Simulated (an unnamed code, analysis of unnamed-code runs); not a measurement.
## SrAl2S4 (Cccm): the host for defect calculations

Aim: the runs on the perfect crystal SrAl2S4 (Cccm) that a defect calculation needs first.

Method: plane-wave PAW DFT, PBEsol; single point of the host's primitive cell on a dense mesh, in the first sound run; inputs show where later runs differ, in the unnamed code.

## (1) The starting structure

The structure is orthorhombic, space group Cccm (No. 66). Conventional cell: a = 5.917 Å, b = 10.367 Å, c = 10.415 Å, α = 90.00°, β = 90.00°, γ = 90.00°. Sr has 8 S at 3.07 to 3.11 Å nearest. Al has 4 S at 2.25 to 2.29 Å nearest. Nearest to S lie 2 Al at 2.25 to 2.29 Å and 2 Sr at 3.07 Å. Nearest to S lie 2 Al at 2.27 Å and 2 Sr at 3.11 Å. Farther neighbours and most contacts between anions are not listed.

## (2) Primitive cell on a dense mesh

A dense mesh gives the host's converged energy, against which the supercell's sampling is tested.

dense/input.yaml reads:

```yaml
crystal:
  lattice:
    - [2.9585428158, -5.1834085452, 0.0]
    - [2.9585428158, 5.1834085452, 0.0]
    - [0.0, 0.0, 10.4147745214]
  atoms:
    - { symbol: Sr, position: [0.5, 0.5, 0.25] }
    - { symbol: Sr, position: [0.5, 0.5, 0.75] }
    - { symbol: Al, position: [0.7627812155, 0.2396273629, 0.0] }
    - { symbol: Al, position: [0.2372187845, 0.7603726371, 0.0] }
    - { symbol: Al, position: [0.7603726371, 0.2372187845, 0.5] }
    - { symbol: Al, position: [0.2396273629, 0.7627812155, 0.5] }
    - { symbol: S, position: [0.3527276936, 0.1821343324, 0.0] }
    - { symbol: S, position: [0.6472723064, 0.8178656676, 0.0] }
    - { symbol: S, position: [0.8178656676, 0.6472723064, 0.5] }
    - { symbol: S, position: [0.1821343324, 0.3527276936, 0.5] }
    - { symbol: S, position: [0.5, 0.0, 0.3348619159] }
    - { symbol: S, position: [0.0, 0.5, 0.1651380841] }
    - { symbol: S, position: [0.5, 0.0, 0.6651380841] }
    - { symbol: S, position: [0.0, 0.5, 0.8348619159] }
basis:
  ecutwfc: 700
  xc_grid: 2
hamiltonian:
  xc: pbesol
kpoints:
  mp_grid: { grid: [6, 6, 3] }
scf:
  occupations: { method: fermi_dirac, width: 0.01 }
  max_iter: 80
```

The run is started by

```sh
dft run input.yaml --threads 4 --pin off --max-ram 7536MiB --backend cpu --events-out ev --progress --plain --runs-dir out
```

Numbers of over 12 decimals in the logs are rounded to 6 here.

Output:

```text
Engine: dft, x86_64-unknown-linux-gnu
Pseudopotentials: kind: paw
Pseudopotential: Sr, paw, valence charge 10, recommended cutoff 420 eV (normal), Sr.paw
Pseudopotential: Al, paw, valence charge 3, recommended cutoff 420 eV (normal), Al.paw
Pseudopotential: S, paw, valence charge 6, recommended cutoff 420 eV (normal), S.paw
Functional definition: PBEsol
  exchange = pbesol_x
  correlation = pbesol_c
Crystal: 14 atoms, lattice volume = 319.428 Å³
Basis set: ecut = 700 eV, 13411 PW (Γ), exchange–correlation on 108×108×180 points (8 copies of the dense FFT grid, shifted against one another)
Bands: 54, of which v1, the nominal top of the filled ones, is band 40 counted from 1 (39 counted from 0)
Symmetry: 8 space group operations
Space group: Cccm (ITA 66), of the structure as read, at distance tolerance 6.8e-5 Å
k-points: 26 of 108
Non-local potential: Sr, projectors of the file, l = 0: 3, l = 1: 2, l = 2: 2
Non-local potential: Al, projectors of the file, l = 0: 2, l = 1: 2, l = 2: 1
Non-local potential: S, projectors of the file, l = 0: 2, l = 1: 2, l = 2: 2
PAW form: soft (Blöchl's): semilocal exchange-correlation on the pseudo side does not see the compensation charge
PAW frozen core: Sr, regenerated for the run's functional, and the local potential with it (the file was generated under x = pbe(κ = 0.804, μ = 0.219515), c = pbe(β = 0.066725))
PAW frozen core: Al, regenerated for the run's functional, and the local potential with it (the file was generated under x = pbe(κ = 0.804, μ = 0.219515), c = pbe(β = 0.066725))
PAW frozen core: S, regenerated for the run's functional, and the local potential with it (the file was generated under x = pbe(κ = 0.804, μ = 0.219515), c = pbe(β = 0.066725))
PAW one-centre angular grid: Sr, 110 points (default); XC on 64 Gauss nodes
PAW one-centre angular grid: Al, 110 points (default); XC on 64 Gauss nodes
PAW one-centre angular grid: S, 110 points (default); XC on 64 Gauss nodes
Initial density: superposition of atomic densities (neutral atoms: chi_scale 0, normalization atom), corrected by the library's trained network
Initial wavefunctions: pseudopotential atomic-orbital guess
Functional: x = pbesol(κ = 0.804, μ = 0.123457), c = pbesol(β = 0.046)
SCF iter   1: F=—  HF=-16182.467244 eV  |F-HF|=—  |Δ(HF+E_count)|=         —  Δρ=3.77e-3  dr2=7.21e-2  ethr=1.77e-3  ⟨swp⟩=10.5  Hψ=8613  notcnv=0  defer=10
preconditioner: auto → Resta (q_TF=auto, 2.166 Å⁻¹)  ε∞=3.5  [insulator: Δε(μ)=3.735 eV  Ē_g=11.366 eV  σ=0.010 eV  W_gap=1.00  n_scr=42 (ndim 8)  ℏωp=18.1 eV  f_vac=0.036  D(μ)=0.00/eV (n_scr^D=0)  ε∞_Penn≈3.5]
SCF iter   2: F=—  HF=-16182.448558 eV  |F-HF|=—  |Δ(HF+E_count)|=   1.87e-2  Δρ=1.49e-3  dr2=1.05e-2  ethr=9.01e-5  ⟨swp⟩=3.0  Hψ=2526  notcnv=0  defer=196
SCF iter   3: F=—  HF=-16182.447384 eV  |F-HF|=—  |Δ(HF+E_count)|=   1.17e-3  Δρ=4.08e-4  dr2=4.77e-4  ethr=1.31e-5  ⟨swp⟩=4.0  Hψ=2257  notcnv=0  defer=66
automatic band count: iteration 3 solves 49 bands in place of 54: the levels show a gap, and the empty bands left out lie too high to hold charge; the band table lists the bands solved (type scf.n_extra_bands for more)
SCF iter   4: F=—  HF=-16182.447523 eV  |F-HF|=—  |Δ(HF+E_count)|=   1.39e-4  Δρ=7.08e-5  dr2=1.88e-5  ethr=5.97e-7  ⟨swp⟩=2.4  Hψ=2130  notcnv=0  defer=66
SCF iter   5: F=—  HF=-16182.447488 eV  |F-HF|=—  |Δ(HF+E_count)|=   3.49e-5  Δρ=1.53e-5  dr2=1.04e-6  ethr=2.35e-8  ⟨swp⟩=2.0  Hψ=2130  notcnv=0  defer=66
SCF iter   6: F=-16182.447490 eV  HF=-16182.447490 eV  |F-HF|=4.09e-7  |Δ(HF+E_count)|=   2.26e-6  Δρ=4.35e-6  dr2=1.30e-7  ethr=3.99e-10  ⟨swp⟩=3.0  Hψ=3433  notcnv=0
SCF 1 converged in 6 iterations: F = -16182.447490 eV  dr2 = 1.30e-7
  greatest PAW one-centre occupation: 0.986 electrons in one spin orbital (limit 2), on the Sr atom at site 1 (counted from 0), in its partial waves of l = 0
SCF converged after 6 iterations
Free energy (F): -16182.447490 eV
Harris-Foulkes:  -16182.447490 eV  (|F-HF|=4.09e-7)
Internal energy: -16182.447490 eV  (E = F + TS)
E sigma→0 (E₀):  -16182.447490 eV
Fermi energy:    6.350889 eV
--- Per-component energies (eV) ---
  E_band       = -245.944532
  E_kinetic    = 1445.891073
  E_local      = -2569.060534  (includes V_loc(G=0)·N_el)
  E_nonlocal   = 675.661967
  E_hartree    = 742.722876
  E_xc         = -1275.424525
  E_vxc        = -1145.827019  (∫ρ·V_xc dr)
  E_paw        = -11781.874283  (= ΣΔE_a)
  E_vpaw       = -138.061177  (= ΣTr[D̂ρ^β])
  E_aug_tail   = 0.000002  (compensation charges beyond the density's cutoff)
  E_ewald      = -3421.204912
  E_core_change = 0.840845  (= ΣΔE_core)
  E_smearing   = -0.000000  (= −TS)
  E_closure    = 0.000000  (closes the sum)
  Σ components = -16182.447490   (vs F -16182.447490, Δ=0.00e0)
```

Elapsed: 5.3 s, on 4 threads of AMD EPYC 9R45, shared host; peak memory 1.7 GiB; 19 s of CPU time.

## (3) Self-consistent run

This step: plane-wave PAW DFT, PBEsol; single point of the defect-free supercell, a test of its k-points (unnamed code).

System of this step: SrAl2S4 (Cccm). The cell holds 56 atoms: 8 Sr, 16 Al and 32 S. Cell: a = 14.695 Å, b = 11.978 Å, c = 11.937 Å, α = 75.8°, β = 52.2°, γ = 52.0°.

pristine.sampling/input.yaml reads:

```yaml
crystal:
  lattice:
    - [0.0, 10.3668170904, 10.4147745214]
    - [5.9170856315, 0.0, 10.4147745214]
    - [5.9170856315, 10.3668170904, 0.0]
  atoms:
    - { symbol: Sr, position: [0.375, 0.875, 0.125] }
    - { symbol: Sr, position: [0.375, 0.875, 0.625] }
    - { symbol: Sr, position: [0.875, 0.375, 0.125] }
    - { symbol: Sr, position: [0.875, 0.375, 0.625] }
    - { symbol: Sr, position: [0.125, 0.625, 0.375] }
    - { symbol: Sr, position: [0.125, 0.625, 0.875] }
    - { symbol: Sr, position: [0.625, 0.125, 0.375] }
    - { symbol: Sr, position: [0.625, 0.125, 0.875] }
    - { symbol: Al, position: [0.1186093923, 0.8813906077, 0.1198136814] }
    - { symbol: Al, position: [0.1186093923, 0.8813906077, 0.6198136814] }
    - { symbol: Al, position: [0.6186093923, 0.3813906077, 0.1198136814] }
    - { symbol: Al, position: [0.6186093923, 0.3813906077, 0.6198136814] }
    - { symbol: Al, position: [0.3813906077, 0.6186093923, 0.3801863186] }
    - { symbol: Al, position: [0.3813906077, 0.6186093923, 0.8801863186] }
    - { symbol: Al, position: [0.8813906077, 0.1186093923, 0.3801863186] }
    - { symbol: Al, position: [0.8813906077, 0.1186093923, 0.8801863186] }
    - { symbol: Al, position: [0.3698136814, 0.1301863186, 0.3686093923] }
    - { symbol: Al, position: [0.3698136814, 0.1301863186, 0.8686093923] }
    - { symbol: Al, position: [0.8698136814, 0.6301863186, 0.3686093923] }
    - { symbol: Al, position: [0.8698136814, 0.6301863186, 0.8686093923] }
    - { symbol: Al, position: [0.1301863186, 0.3698136814, 0.1313906077] }
    - { symbol: Al, position: [0.1301863186, 0.3698136814, 0.6313906077] }
    - { symbol: Al, position: [0.6301863186, 0.8698136814, 0.1313906077] }
    - { symbol: Al, position: [0.6301863186, 0.8698136814, 0.6313906077] }
    - { symbol: S, position: [0.3236361532, 0.6763638468, 0.0910671662] }
    - { symbol: S, position: [0.3236361532, 0.6763638468, 0.5910671662] }
    - { symbol: S, position: [0.8236361532, 0.1763638468, 0.0910671662] }
    - { symbol: S, position: [0.8236361532, 0.1763638468, 0.5910671662] }
    - { symbol: S, position: [0.1763638468, 0.8236361532, 0.4089328338] }
    - { symbol: S, position: [0.1763638468, 0.8236361532, 0.9089328338] }
    - { symbol: S, position: [0.6763638468, 0.3236361532, 0.4089328338] }
    - { symbol: S, position: [0.6763638468, 0.3236361532, 0.9089328338] }
    - { symbol: S, position: [0.3410671662, 0.1589328338, 0.0736361532] }
    - { symbol: S, position: [0.3410671662, 0.1589328338, 0.5736361532] }
    - { symbol: S, position: [0.8410671662, 0.6589328338, 0.0736361532] }
    - { symbol: S, position: [0.8410671662, 0.6589328338, 0.5736361532] }
    - { symbol: S, position: [0.1589328338, 0.3410671662, 0.4263638468] }
    - { symbol: S, position: [0.1589328338, 0.3410671662, 0.9263638468] }
    - { symbol: S, position: [0.6589328338, 0.8410671662, 0.4263638468] }
    - { symbol: S, position: [0.6589328338, 0.8410671662, 0.9263638468] }
    - { symbol: S, position: [0.4174309579, 0.9174309579, 0.3325690421] }
    - { symbol: S, position: [0.4174309579, 0.9174309579, 0.8325690421] }
    - { symbol: S, position: [0.9174309579, 0.4174309579, 0.3325690421] }
    - { symbol: S, position: [0.9174309579, 0.4174309579, 0.8325690421] }
    - { symbol: S, position: [0.0825690421, 0.0825690421, 0.1674309579] }
    - { symbol: S, position: [0.0825690421, 0.0825690421, 0.6674309579] }
    - { symbol: S, position: [0.5825690421, 0.5825690421, 0.1674309579] }
    - { symbol: S, position: [0.5825690421, 0.5825690421, 0.6674309579] }
    - { symbol: S, position: [0.0825690421, 0.5825690421, 0.1674309579] }
    - { symbol: S, position: [0.0825690421, 0.5825690421, 0.6674309579] }
    - { symbol: S, position: [0.5825690421, 0.0825690421, 0.1674309579] }
    - { symbol: S, position: [0.5825690421, 0.0825690421, 0.6674309579] }
    - { symbol: S, position: [0.4174309579, 0.4174309579, 0.3325690421] }
    - { symbol: S, position: [0.4174309579, 0.4174309579, 0.8325690421] }
    - { symbol: S, position: [0.9174309579, 0.9174309579, 0.3325690421] }
    - { symbol: S, position: [0.9174309579, 0.9174309579, 0.8325690421] }
basis:
  ecutwfc: 700
  xc_grid: 2
hamiltonian:
  xc: pbesol
kpoints:
  mp_grid: { grid: [1, 1, 1] }
scf:
  occupations: { method: fermi_dirac, width: 0.01 }
  max_iter: 80
```

Output:

```text
[...]
Crystal: 56 atoms, lattice volume = 1277.713 Å³
Basis set: ecut = 700 eV, 53781 PW (Γ), exchange–correlation on 256×216×216 points (8 copies of the dense FFT grid, shifted against one another)
Bands: 216, of which v1, the nominal top of the filled ones, is band 160 counted from 1 (159 counted from 0)
Symmetry: 32 space group operations
[...]
k-points: 1
[...]
SCF iter   1: F=—  HF=-64729.603220 eV  |F-HF|=—  |Δ(HF+E_count)|=         —  Δρ=3.69e-3  dr2=2.76e-1  ethr=1.77e-3  ⟨swp⟩=10.0  Hψ=1330  notcnv=0  defer=4
[...]
SCF iter   6: F=-64729.529453 eV  HF=-64729.529453 eV  |F-HF|=2.28e-7  |Δ(HF+E_count)|=   1.64e-6  Δρ=2.69e-6  dr2=1.29e-7  ethr=3.13e-10  ⟨swp⟩=3.0  Hψ=510  notcnv=0
SCF 1 converged in 6 iterations: F = -64729.529453 eV  dr2 = 1.29e-7
[...]
SCF converged after 6 iterations
Free energy (F): -64729.529453 eV
[...]
Internal energy: -64729.529453 eV  (E = F + TS)
E sigma→0 (E₀):  -64729.529453 eV
Fermi energy:    6.338496 eV
[...]
```

Run time: 5.1 s. Hardware: 4 threads; peak memory 2.5 GiB; 17 s of CPU time.

This step gave:

| Item | Value |
| --- | --- |
| energy over dense mesh | 0.004652 eV/atom |

(Continued in part 2 of 3.)

[Logs are printed without paths, hosts, clocks, repeated set-up lines and the standing remarks that a program may print on its own settings, such as how far it seeks lower states.]

[Hosts, paths, dates, database ids (printed as entryN), source tags and the programs' standing remarks are cut or masked in the printed files.]

[Runs of the host that timed out are not shown.]

[For some hosts the program warned that the k-mesh of the response run may be too coarse for force constants and the static dielectric constant; such warnings are not always shown.]
